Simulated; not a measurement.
Computed results, one entry a study.

```cif
data_ycl3
_symmetry_space_group_name_H-M 'P 1'
_symmetry_Int_Tables_number 1
_cell_length_a 6.7560
_cell_length_b 6.7560
_cell_length_c 17.9701
_cell_angle_alpha 90.000
_cell_angle_beta 90.000
_cell_angle_gamma 119.972
_cell_volume 710.53
loop_
_atom_site_label
_atom_site_type_symbol
_atom_site_fract_x
_atom_site_fract_y
_atom_site_fract_z
_atom_site_occupancy
Cl1 Cl 0.80365 0.80365 0.58239 1
Cl2 Cl 0.52911 0.16656 0.58233 1
Cl3 Cl 0.16656 0.52911 0.58233 1
Y4 Y 0.83318 0.49980 0.50000 1
Y5 Y 0.49980 0.83318 0.50000 1
Cl6 Cl 0.16642 0.80387 0.41767 1
Cl7 Cl 0.80387 0.16642 0.41767 1
Cl8 Cl 0.52933 0.52933 0.41761 1
_calc_subject 'Angle-resolved view of monolayer YCl3'
_calc_method 'DFT, PBEsol, plane-wave PAW, default files, scalar-relativistic'
_calc_program 'unnamed code'
_calc_settings_of_one_run 'cutoff 420 eV, 6×6×1 k-mesh, Fermi-Dirac occupations, smearing width 0.02 eV, photon energies (21.2, 60, 1486.7, 9251.7) eV, gaussian fwhm 0.2 eV, lorentzian fwhm at zero 0.05 eV, lorentzian slope 0.03 eV per eV, sample temperature 20 K, light linear, emission gaussian fwhm 0.5 eV, DOS method Gaussian, spectral half width 0.1 eV, supercell matrix ([1, 0, 0], [0, 1, 0], [0, 0, 1]), paw'
_calc_cost '4 runs, 2.7 min in all on 4 threads of Arm Neoverse V1, shared host (the runs of this entry)'
_calc_notes 'The program’s warnings: gradients without spin orbit and xc potential rough in thin density. At 1486.7 eV the valence spectrum has its highest listed peaks within 13 eV at 0.2 eV (Cl 3p), 1.5 eV (Cl 3p) and 12.4 eV (Cl 3s), and the deeper Y 4p line at 20.2 eV is higher still (without the spin–orbit splitting that a measurement shows). The affinity uses the Kohn–Sham gap, which is too small, so the true affinity is lower and the true ionisation potential usually higher.'
_calc_ionisation_potential '8.32 eV'
_calc_electron_affinity_kohn_sham '3.38 eV'
```

[Logs are printed without paths, hosts, clocks, repeated set-up lines and the standing remarks that a program may print on its own settings, such as how far it seeks lower states.]

[Hosts, paths, dates, database ids (printed as entryN), source tags and the programs' standing remarks are cut or masked in the printed files.]

[Maps of the electrostatic potential energy from the program leave out the sawtooth potential of an applied field or a dipole correction, so their vacuum need not be flat; work functions include it.]
